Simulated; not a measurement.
# B_i (4-fold void) (+3) in a 80-atom cell of MgB2C2 (Pnnm), part 2 of 2

Aim: the structure, spin and electronic states of B_i (4-fold void) in MgB2C2 (Pnnm) with charge +3. The model is a cell of 80 host atoms with 1 B put in.

Plane-wave PAW DFT, LDA; relaxation and single points of a defect supercell at fixed charge in a uniform background.

So far. Step 2 (Relaxing the atoms, LDA): Among the atoms that came to bonding distance: B45–B81 1.84 Å (from 2.61).

**3. Single point**

Level of this step: plane-wave PAW DFT, LDA; single point of a charged defect supercell on the structure relaxed with LDA.

This run also reports how far each state near the gap is spread.

File qp3.point/input.yaml:

```yaml
crystal:
  checkpoint: "../qp3.relax.run"
  host: checkpoint
total_charge: 3
basis:
  ecutwfc: 420
  xc_grid: 2
hamiltonian:
  xc: lda
kpoints:
  mp_grid: { grid: [1, 1, 1], shift: [0.25, 0.25, 0.25] }
scf:
  occupations: { method: fixed }
  max_iter: 80
output:
  forces: true
  eigenvalues: true
  charged_corrections:
    epsilon: [10.44, 6.47, 9.4]
    static_epsilon: [15.65, 10.18, 13.2]
    defect_position: [0.25, 0.75, 0.647256]
  eigenstates: { localisation: true }
  populations: true
  band_densities: [{ bands: [v1, v1] }, { bands: [c1, c1] }]
  write_density: true
  write_potential: true
  volumetric_format: npy
checkpoint:
  write: "../qp3.point.run"
  compress: false
  write_wavefunctions: false
  write_every: 100000
```

The run is started by

```bash
$ dft run input.yaml --threads 4 --pin off --max-ram 6594MiB --backend cpu --events-out ev --progress --plain --runs-dir out
```

Numbers of over 12 decimals in the logs are rounded to 6 here.

Log:

```text
[...]
crystal.checkpoint: the structure is that of <dir>, a `relax` run, at its step 14: its result, under lda at a charge of 3 e; 81 atoms read, 0 with a starting moment; no density is read with it (checkpoint.read); crystal.structure_sha256 for this input is
[...]
Crystal: 81 atoms, lattice volume = 711.194 Å³
Basis set: ecut = 420 eV, 13849 PW (Γ), exchange–correlation on 120×120×150 points (8 copies of the dense FFT grid, shifted against one another)
Bands: 273, of which v1, the nominal top of the filled ones, is band 192 counted from 1 (191 counted from 0)
Symmetry: 1 space group operations
[...]
k-points: 1
[...]
SCF iter   1: F=—  HF=-43181.133096 eV  |F-HF|=—  |Δ(HF+E_count)|=         —  Δρ=1.53e-2  dr2=2.50e0  ethr=1.77e-3  ⟨swp⟩=5.0  Hψ=920  notcnv=0  defer=75
[...]
SCF iter   9: F=-43180.235712 eV  HF=-43180.235712 eV  |F-HF|=5.30e-9  |Δ(HF+E_count)|=   7.47e-9  Δρ=1.07e-6  dr2=1.03e-8  ethr=2.60e-11  ⟨swp⟩=21.0  Hψ=2547  notcnv=0
SCF 1 converged in 9 iterations: F = -43180.235712 eV  dr2 = 1.03e-8
[...]
SCF converged after 9 iterations
Free energy (F): -43180.235712 eV
[...]
Internal energy: -43180.235712 eV  (E = F + TS)
E sigma→0 (E₀):  -43180.235712 eV
Fermi energy:    8.190327 eV
[...]
--- Forces (eV/Å), atoms counted from 1 ---
  atom   1  Mg     0.00129742     0.00056197     0.00013269
  atom   2  Mg    -0.00073381    -0.00300188     0.00000511
  [... 46 atoms left out ...]
  atom  49  B      0.00595574     0.00360310     0.00809083
  [... 1 atom left out ...]
  atom  51  B      0.00763603     0.00011289     0.01288835
  [... 2 atoms left out ...]
  atom  54  C     -0.00317850     0.00391061     0.00098319
  [... 1 atom left out ...]
  atom  56  C      0.00924054    -0.00211801    -0.00051720
  atom  57  C     -0.00650412    -0.00405030     0.00089703
  [... 11 atoms left out ...]
  atom  69  B      0.00608500     0.00439204    -0.00521168
  [... 1 atom left out ...]
  atom  71  B      0.00572158    -0.00057014    -0.01178729
  [... 5 atoms left out ...]
  atom  77  C     -0.00447058    -0.00477747     0.00234225
  [... 1 atom left out ...]
  atom  79  C     -0.00042836     0.00005651    -0.00058965
  [... 1 atom left out ...]
  atom  81  B     -0.00166073    -0.00020859     0.00192731
  max |Σ_I F_I| component: 3.07e-5 eV/Å
[...]
F Makov-Payne    = n/a  (the rows are of the electrons' constant alone; dft place-levels tells what screens the charge)
[...]
--- Band table (eV) ---
[...]
--- Löwdin populations: 81 sites ---
  site symbol       q [e]
     0     Mg      8.2996
     1     Mg      8.2970
  [... 46 atoms left out ...]
    48      B      3.0298
  [... 1 atom left out ...]
    50      B      3.0997
  [... 2 atoms left out ...]
    53      C      4.5329
  [... 1 atom left out ...]
    55      C      4.5618
    56      C      4.4616
  [... 11 atoms left out ...]
    68      B      3.0318
  [... 1 atom left out ...]
    70      B      3.0980
  [... 5 atoms left out ...]
    76      C      4.4584
  [... 1 atom left out ...]
    78      C      4.6157
  [... 1 atom left out ...]
    80      B      2.7343
  spilling = 0.004897 (of n_electrons = 384.000000)
--- Band densities, each state counted as filled ---
  window                                       electrons  max residual (eV)  cut levels
  bands: [v1, v1]                               2.000000             1.2e-9           0
  bands: [c1, c1]                               2.000000             1.0e-4           0
```

Wall time 18 s (4 threads of Arm Neoverse V1, shared host); peak memory 1.3 GiB.

In the SCF lines HF is the Harris–Foulkes energy and dr2 the Hartree energy of the density residual, in eV; the loop may stop once dr2 is under the threshold and the program's other checks hold. Hψ counts applications of the Hamiltonian.

States next to the filling edge at the first k-point, on the run's own zero (eigenstates.tsv). The participation number counts the atoms that a state is spread over, of 81; bands count from 0.

```
spin  band  energy (eV)  occupation  participation  largest share on  share
both   186        7.563        2.00           36.9               C33   0.08
both   187        7.621        2.00           37.7               C74   0.08
both   188        7.666        2.00           42.9               C16   0.05
both   189        7.722        2.00           56.5               C14   0.03
both   190        7.862        2.00           47.1               C19   0.04
both   191        8.190        2.00           53.4               C13   0.04
both   192        9.290        0.00           37.6               B45   0.09
both   193        9.526        0.00           44.1               B71   0.07
both   194        9.792        0.00           39.5               B48   0.09
both   195       10.055        0.00           45.9               B70   0.05
both   196       10.240        0.00           48.0               B12   0.05
```

Under LDA at one point at (¼, ¼, ¼), the highest filled state is spread over 53 of 81 atoms, and the lowest empty one, 1.10 eV above it, is spread over 38 of 81 atoms.

Valence electrons by atom (Löwdin), nearest atoms first, with the excess over far atoms of the same element, which can also hold differences between inequivalent host sites (the log counts sites from 0):

```csv
atom,distance from the centre (Å),electrons,excess
B81,0.88,2.734,-0.384
C54,1.49,4.533,-0.084
C56,1.83,4.562,-0.055
B69,1.91,3.032,-0.086
B71,1.99,3.098,-0.020
B49,2.25,3.030,-0.088
B51,2.31,3.100,-0.018
C77,2.34,4.458,-0.158
```

Smooth density of the highest filled band in the ab plane at fractional z = 0.647, through the centre, with atoms of Mg and B and C within 0.45 Å of it.

Ten steps, logarithmic in the rise over the least value, from '0' (0.00 × 1e-2 Å⁻³) to '9' (2.00 × 1e-2 Å⁻³), each cell a mean:
```
421013312332212214652344
642112113443111103654677
752112222332101101435788
962012334321000100113689
865312456652001100001468
698643457985111210000122
688754556785222332000001
366655443378743454200011
112223322479864455300111
001111344568875456401110
112320234456664324312221
212221222234443112223321
101102432344332001123331
000003545666532000112220
100002436888753100011121
310001214799863100123465
620000101479952000124688
731000111126863100013579
875201111247996310001245
898612211246886410000004
788744431234554210000014
577746641112211100110013
345447741011112211221112
222125531222323312541123
```
Columns run along a (8.4 Å), rows up along b (8.4 Å). Atoms in or near the plane, at fractional coordinates: Mg at (0.99, 0.51), Mg at (0.49, 0.00), B at (0.32, 0.41), B at (0.81, 0.92), B at (0.19, 0.08), B at (0.68, 0.57), C at (0.00, 0.23), C at (0.44, 0.70), C at (0.51, 0.27), C at (0.02, 0.79), B at (0.27, 0.64).

Smooth density of the lowest empty band in the ab plane at fractional z = 0.647, through the centre, with atoms of Mg and B and C within 0.45 Å of it.

Ten steps, logarithmic in the rise over the least value, from '0' (0.00 Å⁻³) to '9' (0.10 Å⁻³), each cell a mean:
```
443333200001110012554223
444322100111111101344213
454310001222222223577641
465300012333333334578875
576301112443334444567777
466313312453134454455666
134235521343224555544443
022135544445544666543321
011003577645665677643210
110003799753566657643210
000002699862357875532100
101233489863146786421001
002466578864145676411001
102468877753135555311111
212468997431134443200233
321357898511344443200234
421235777522444433210135
420124555413423333221114
432223333104541232222224
654443322014552012111234
343344322113453100000012
011123322112343210000000
112343111111233222321111
333444200002212224553222
```
Columns run along a (8.4 Å), rows up along b (8.4 Å). Atoms in or near the plane, at fractional coordinates: Mg at (0.99, 0.51), Mg at (0.49, 0.00), B at (0.32, 0.41), B at (0.81, 0.92), B at (0.19, 0.08), B at (0.68, 0.57), C at (0.00, 0.23), C at (0.44, 0.70), C at (0.51, 0.27), C at (0.02, 0.79), B at (0.27, 0.64).

Electrostatic potential energy in the ab plane at fractional z = 0.647, through the centre, with atoms of Mg and B and C within 0.45 Å of it. With pseudopotentials it is smooth inside the atoms' cores, unlike the true potential.

Values in eV, 13 rows by 16 columns, each cell a mean:
```
  7   8  10   9   9   9   5 -17 -35 -10   6   3 -29 -31   0   7
 -3   7  11  12  12  11   9   7   3   4   8   8  -8 -27  -6  -2
-46 -15   8   9  10   8   0   5   9  10  10  11  10   7   6 -15
-13 -10   3  -8 -11   0 -31 -36   0   8   8  10  11  11  10   6
  6   7   5 -19 -45 -18  -6 -23  -4   2 -16  -7   8   9   5   3
-20   3   7   3 -12  -8   5   7   7   3 -30 -39  -3   7  -5 -32
-45 -10   6   4  -9  -6   6   7   6   6   2  -6   2   8   0 -34
 -7   0   7   5 -26 -42  -6   7   8   8   9  10  11  10   8   2
  5   9  10  10   2 -12  -4 -13 -10   8  11  12  12  11   8   2
-31   3  11  12  11  10   7 -22 -44  -7  11  12  12  12   5 -30
-27  -5  -1   4  10  11   9   6  -3   2  10  12  12  12  10  -7
  6   2 -28 -34  -1   8   2  -6   1   8  10  11  11  11   9   8
  6   7  -4 -22  -4   7  -5 -42 -38  -3   8   7   2   5   7   6
```
Columns run along a (8.4 Å; values clipped at the 3rd and 97th percentile), rows up along b (8.4 Å). Atoms in or near the plane, at fractional coordinates: Mg at (0.99, 0.51), Mg at (0.49, 0.00), B at (0.32, 0.41), B at (0.81, 0.92), B at (0.19, 0.08), B at (0.68, 0.57), C at (0.00, 0.23), C at (0.44, 0.70), C at (0.51, 0.27), C at (0.02, 0.79), B at (0.27, 0.64).

From the caveats of place-levels on the LDA run of this state at one point at (¼, ¼, ¼), each cut to its opening words:

- charge +3: how wide its charge is, is not read beside other atoms or cores, and a band state would take no correction
- charge +3: the far atoms show a dipole or second moment of the defect's charge, for which the correction takes or leaves out 0.151 eV: further moments aren't read, and [...]
- charge +3: its displacements don't fall off away from the defect: farther atoms stand 0.062 Å off the host's places

**4. What came out**

- charge: +3
- total moment: none, the run has no spin polarisation
- energy gained in the first finished relaxation of this state as set up: 9.65 eV, from the start as set up
- largest displacement from the places given at the start: 0.88 Å
- neighbours of B81: C 1.68, C 1.83, B 1.84, C 1.85, C 1.94, B 2.00, B 2.01 Å
- highest filled state at the first k-point: spread over 53 of 81 atoms
- lowest empty state at the first k-point: 1.10 eV above it, spread over 38 of 81 atoms

What this shows: At charge +3 the cell relaxes by 9.65 eV from its start (a figure that depends in part on that start) in its first finished relaxation; after the last one (LDA) atoms stand up to 0.88 Å from the places given at the start; at the first k-point the highest filled state is spread over 53 of 81 atoms and the lowest empty one lies 1.10 eV above it. place-levels (LDA) holds charge +3 at 0 μB, and puts (+3/+2) at -0.03 eV (with band filling) (no change of the lowest state) above the valence top, with a gap of 1.18 eV. The energy fell by 9.646 eV from the randomly displaced start; against the sites as typed, B81 ends farthest off, by 0.88 Å, once the mean shift is taken out. B81 ends 0.88 Å from where it was put, so the defect's name tells the start alone. Keep in mind: one k-point off the zone centre stands for the whole zone; the images are only 8.4 Å apart; LDA makes the gap too small and tends to spread out bound carriers.

[Logs are printed without paths, hosts, clocks, repeated set-up lines and the standing remarks that a program may print on its own settings, such as how far it seeks lower states.]

[Hosts, paths, dates, database ids (printed as entryN), source tags and the programs' standing remarks are cut or masked in the printed files.]

[A defect's name tells the site on which it was built; relaxed atoms can leave that site.]

[For some hosts the program warned that the k-mesh of the response run may be too coarse for force constants and the static dielectric constant; such warnings are not shown here.]
